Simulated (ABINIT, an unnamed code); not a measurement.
# A GW run on SrCl2 (Fm-3m) in ABINIT, with inputs changed, part 2 of 2

A base run on SrCl2 (Fm-3m), then changed inputs.

ABINIT 10.8.3.22 (patched build); PBE and many-body steps on it, plane waves. Known limits of the many-body steps: not at the basis limit; no spin-orbit coupling; coarse k mesh.

So far. Step 2 (Screening, 2×2×2 mesh, 68 bands, screening to 114.3 eV): Local fields lower ε∞ by 15 %. On a Γ-centred mesh this coarse the value itself is usually too large, while a short band sum pulls it down. Step 3 (Base): The gap on the mesh goes from 5.34 eV to 7.26 eV, a correction of +1.92 eV.

## 4. Smaller part of the screening matrix

Level of this step: G0W0 on PBE, plane waves, norm-conserving pseudopotentials (ABINIT).

File run.abi:

```
acell 3*1.0 Angstrom
rprim 
  -0.000000000000 3.488350000000 3.488350000000
  3.488350000000 0.000000000000 3.488350000000
  3.488350000000 3.488350000000 -0.000000000000
ntypat 2
znucl 38 17
natom 3
typat 1 2 2
xred 
  0.000000000000 0.000000000000 0.000000000000
  0.250000000000 0.250000000000 0.250000000000
  0.750000000000 0.750000000000 0.750000000000
pp_dirpath "pseudos"
pseudos "Sr.upf, Cl.upf"
ecut 28
ngkpt 2 2 2
nshiftk 1
shiftk 0 0 0
kptopt 1
chksymbreak 0
istwfk *1
occopt 1
irdwfk 1
optdriver 4
nband 68
gwcalctyp 0
ecutsigx 28
symsigma 1
nkptgw 2
kptgw 
  0.5000000000 0.5000000000 0.0000000000
  0.0000000000 0.0000000000 0.0000000000
bdgw 
  10 14
  10 15
ecuteps 2.1
irdscr 1
ppmodel 1
indata_prefix "in"
outdata_prefix "out"
tmpdata_prefix "tmp"
```

Run with:

```bash
abinit run.abi > log
```

The program printed:

```text
.Version 10.8.3.22 of ABINIT. v10.8.2 released Aug 2026.

 Symmetries : space group Fm -3 m (#225); Bravais cF (face-center cubic)
[... echo of the input left out ...]
== DATASET  1 ==================================================================
-   mpi_nproc: 1, omp_nthreads: -1 (-1 if OMP is not activated)

--- !DatasetInfo
iteration_state: {dtset: 1, }
dimensions: {natom: 3, nkpt: 3, mband: 68, nsppol: 1, nspinor: 1, nspden: 1, mpw: 4088, }
cutoff_energies: {ecut:  28.0, pawecutdg:  -1.0, }
electrons: {nelect:   2.40000000E+01, charge:   0.00000000E+00, occopt:   1.00000000E+00, tsmear:   1.00000000E-02, }

 SIGMA: Calculation of the GW corrections

 Based on a program developped by R.W. Godby, V. Olevano, G. Onida, and L. Reining.
 Incorporated in ABINIT by V. Olevano, G.-M. Rignanese, and M. Torrent.
.Using double precision arithmetic ; gwpc =  8

[... cell and pseudopotentials left out ...]
--------------------------------------------------------------------------------

 ==== K-mesh for the wavefunctions ====
 Number of points in the irreducible wedge :     3
[... list of points left out ...]
 Together with 48 symmetry operations and time-reversal symmetry
 yields     8 points in the full Brillouin Zone.

 ==== Q-mesh for screening function ====
 Number of points in the irreducible wedge :     3
[... list of points left out ...]
 Together with 48 symmetry operations and time-reversal symmetry
 yields     8 points in the full Brillouin Zone.

 vcoul_init : cutoff-mode = AUXILIARY_FUNCTION
 q-points for optical limit:   1
     1)      0.000010    0.000020    0.000030
 setmesh: FFT mesh size selected  =    45x   45x   45
          total number of points  =        91125

 Number of electrons calculated from density =   24.0000; Expected =   24.0000
[...]
number of omega for Sigma on real axis              0
 max omega for Sigma on real axis  [eV]           0.00
 zcut for avoiding poles [eV]                     0.10

 EPSILON^-1 parameters (SCR file):
 dimension of the eps^-1 matrix on file            259
 dimension of the eps^-1 matrix used                65
 number of plane-waves for wavefunctions          4015
 number of bands                                    68
 number of q-points in IBZ                           3
 number of frequencies                               2
 number of real frequencies                          1
 number of imag frequencies                          1

 matrix elements of self-energy operator (all in [eV])

 Perturbative Calculation

--- !SelfEnergy_ee
iteration_state: {dtset: 1, }
kpoint     : [   0.500,    0.500,    0.000, ]
spin       : 1
KS_gap     :    5.512
QP_gap     :    7.746
Delta_QP_KS:    2.234
data: !SigmaeeData |
     Band     E0 <VxcDFT>   SigX SigC(E0)      Z dSigC/dE  Sig(E)    E-E0       E
       10   1.271 -14.390 -18.136   2.544   0.824  -0.213 -15.381  -0.991   0.280
       11   1.271 -14.390 -18.136   2.544   0.824  -0.213 -15.381  -0.991   0.280
       12   1.668 -14.805 -18.519   2.570   0.825  -0.213 -15.749  -0.944   0.724
[...]
--- !SelfEnergy_ee
iteration_state: {dtset: 1, }
kpoint     : [   0.000,    0.000,    0.000, ]
spin       : 1
KS_gap     :    5.677
QP_gap     :    7.601
Delta_QP_KS:    1.924
data: !SigmaeeData |
     Band     E0 <VxcDFT>   SigX SigC(E0)      Z dSigC/dE  Sig(E)    E-E0       E
[...]
14   7.776  -9.730  -4.691  -3.054   0.862  -0.161  -8.019   1.710   9.486
       15   7.776  -9.730  -4.691  -3.054   0.862  -0.161  -8.019   1.710   9.486

== END DATASET(S) ==============================================================
================================================================================

 -outvars: echo values of variables after computation  --------
           etotal      0.0000000000E+00
            nband          68
             nkpt           3
          spgroup         225
 [... the other variables as echoed above ...]

 Calculation completed.
```

Numbers from this step:

| Item | Value |
| --- | --- |
| G0W0 gap on the points computed | 7.191 eV |
| starting gap on the mesh | 5.343 eV |
| k of the valence top | 0.5, 0.5, 0 |
| k of the conduction bottom | 0, 0, 0 |
| Z at the valence top | 0.825 |
| Z at the conduction bottom | 0.867 |
| least direct G0W0 gap on the computed points | 7.601 eV |

## 5. Screening cutoff above the file's

run.abi, as its differences from that of step 4:

```diff
@@ -36,3 +36,3 @@
   10 15
-ecuteps 2.1
+ecuteps 16.8
 irdscr 1
```

Run with:

```bash
abinit run.abi > log
```

The program printed:

```text
.Version 10.8.3.22 of ABINIT. v10.8.2 released Aug 2026.

 Symmetries : space group Fm -3 m (#225); Bravais cF (face-center cubic)
[... echo of the input left out ...]
== DATASET  1 ==================================================================
-   mpi_nproc: 1, omp_nthreads: -1 (-1 if OMP is not activated)

--- !DatasetInfo
iteration_state: {dtset: 1, }
dimensions: {natom: 3, nkpt: 3, mband: 68, nsppol: 1, nspinor: 1, nspden: 1, mpw: 4088, }
cutoff_energies: {ecut:  28.0, pawecutdg:  -1.0, }
electrons: {nelect:   2.40000000E+01, charge:   0.00000000E+00, occopt:   1.00000000E+00, tsmear:   1.00000000E-02, }

 SIGMA: Calculation of the GW corrections

 Based on a program developped by R.W. Godby, V. Olevano, G. Onida, and L. Reining.
 Incorporated in ABINIT by V. Olevano, G.-M. Rignanese, and M. Torrent.
.Using double precision arithmetic ; gwpc =  8

[... cell and pseudopotentials left out ...]
--------------------------------------------------------------------------------

 ==== K-mesh for the wavefunctions ====
 Number of points in the irreducible wedge :     3
[... list of points left out ...]
 Together with 48 symmetry operations and time-reversal symmetry
 yields     8 points in the full Brillouin Zone.

 ==== Q-mesh for screening function ====
 Number of points in the irreducible wedge :     3
[... list of points left out ...]
 Together with 48 symmetry operations and time-reversal symmetry
 yields     8 points in the full Brillouin Zone.

 vcoul_init : cutoff-mode = AUXILIARY_FUNCTION
 q-points for optical limit:   1
     1)      0.000010    0.000020    0.000030
 setmesh: FFT mesh size selected  =    45x   45x   45
          total number of points  =        91125

 Number of electrons calculated from density =   24.0000; Expected =   24.0000
[...]
number of omega for Sigma on real axis              0
 max omega for Sigma on real axis  [eV]           0.00
 zcut for avoiding poles [eV]                     0.10

 EPSILON^-1 parameters (SCR file):
 dimension of the eps^-1 matrix on file            259
 dimension of the eps^-1 matrix used               259
 number of plane-waves for wavefunctions          4015
 number of bands                                    68
 number of q-points in IBZ                           3
 number of frequencies                               2
 number of real frequencies                          1
 number of imag frequencies                          1

 matrix elements of self-energy operator (all in [eV])

 Perturbative Calculation

--- !SelfEnergy_ee
iteration_state: {dtset: 1, }
kpoint     : [   0.500,    0.500,    0.000, ]
spin       : 1
KS_gap     :    5.512
QP_gap     :    7.830
Delta_QP_KS:    2.318
data: !SigmaeeData |
     Band     E0 <VxcDFT>   SigX SigC(E0)      Z dSigC/dE  Sig(E)    E-E0       E
       10   1.271 -14.390 -18.136   2.509   0.812  -0.232 -15.394  -1.004   0.267
       11   1.271 -14.390 -18.136   2.509   0.812  -0.232 -15.394  -1.004   0.267
       12   1.668 -14.805 -18.519   2.521   0.811  -0.232 -15.773  -0.968   0.699
[...]
--- !SelfEnergy_ee
iteration_state: {dtset: 1, }
kpoint     : [   0.000,    0.000,    0.000, ]
spin       : 1
KS_gap     :    5.677
QP_gap     :    7.662
Delta_QP_KS:    1.985
data: !SigmaeeData |
     Band     E0 <VxcDFT>   SigX SigC(E0)      Z dSigC/dE  Sig(E)    E-E0       E
[...]
14   7.776  -9.730  -4.691  -2.946   0.860  -0.163  -7.930   1.800   9.575
       15   7.776  -9.730  -4.691  -2.946   0.860  -0.163  -7.930   1.800   9.575

== END DATASET(S) ==============================================================
================================================================================

 -outvars: echo values of variables after computation  --------
           etotal      0.0000000000E+00
            nband          68
             nkpt           3
          spgroup         225
 [... the other variables as echoed above ...]

 Calculation completed.
```

The run ended normally, though the input holds a fault or crude settings.

The fault put into this input: screening cutoff above the file's. It printed a gap of 7.26 eV, the value of the sound run: the program fell back on what its files hold, so an unchanged gap is no proof of convergence.

## 6. Side by side

| run | mesh | bands | screening cutoff (eV) | DFT gap (eV) | gap on the mesh (eV) | direct (eV) | ε∞ used |
| --- | --- | --- | --- | --- | --- | --- | --- |
| base | 2×2×2 | 68 | 114.3 | 5.343 | 7.261 | 7.663 | 2.86 |
| smaller part of the screening matrix | 2×2×2 | 68 | 57.1 | 5.343 | 7.191 | 7.601 | 2.86 |

## 7. What came out

| Quantity | Value |
| --- | --- |
| base | 7.261 eV |
| smaller part of the screening matrix | 7.191 eV |
| known limits | not at the basis limit; no spin-orbit coupling; coarse k mesh |

What this shows: Smaller part of the screening matrix: −0.070 eV against base (keys changed: ecuteps). Bands and cutoff are finite, so the gap is not at the basis limit. The miss can reach some tenths of an eV and take either sign; the mesh is an error of its own. In the G0W0 runs levels were corrected at 2 k points alone, so a gap called «on the mesh» is the least over those, and an edge elsewhere would be missed. The 2×2×2 mesh is coarse for this cell, which bears on the long-range parts of exchange and screening. The many-body steps are scalar-relativistic: spin-orbit coupling is not in them.

[Paths, hosts, dates, memory and timing lines, banners, echoed tables and standing remarks are left out of the program output.]

[Logs are printed without paths, hosts, clocks, repeated set-up lines and the standing remarks that a program may print on its own settings, such as how far it seeks lower states.]

[Runs of the session that timed out or met a known fault of the program may be left out.]

[Hosts, paths, dates, database ids (printed as entryN), source tags and the programs' standing remarks are cut or masked in the printed files.]

[G0W0 gaps are taken among the corrected bands and points alone; a level outside them can change the order at an edge.]

[Where the unnamed code stands beside ABINIT at settings called matched, ABINIT's density can come from a denser mesh and the files from another edition; pairs whose starting gaps differed by over 0.03 eV were left out, so agreement reads better than it is.]
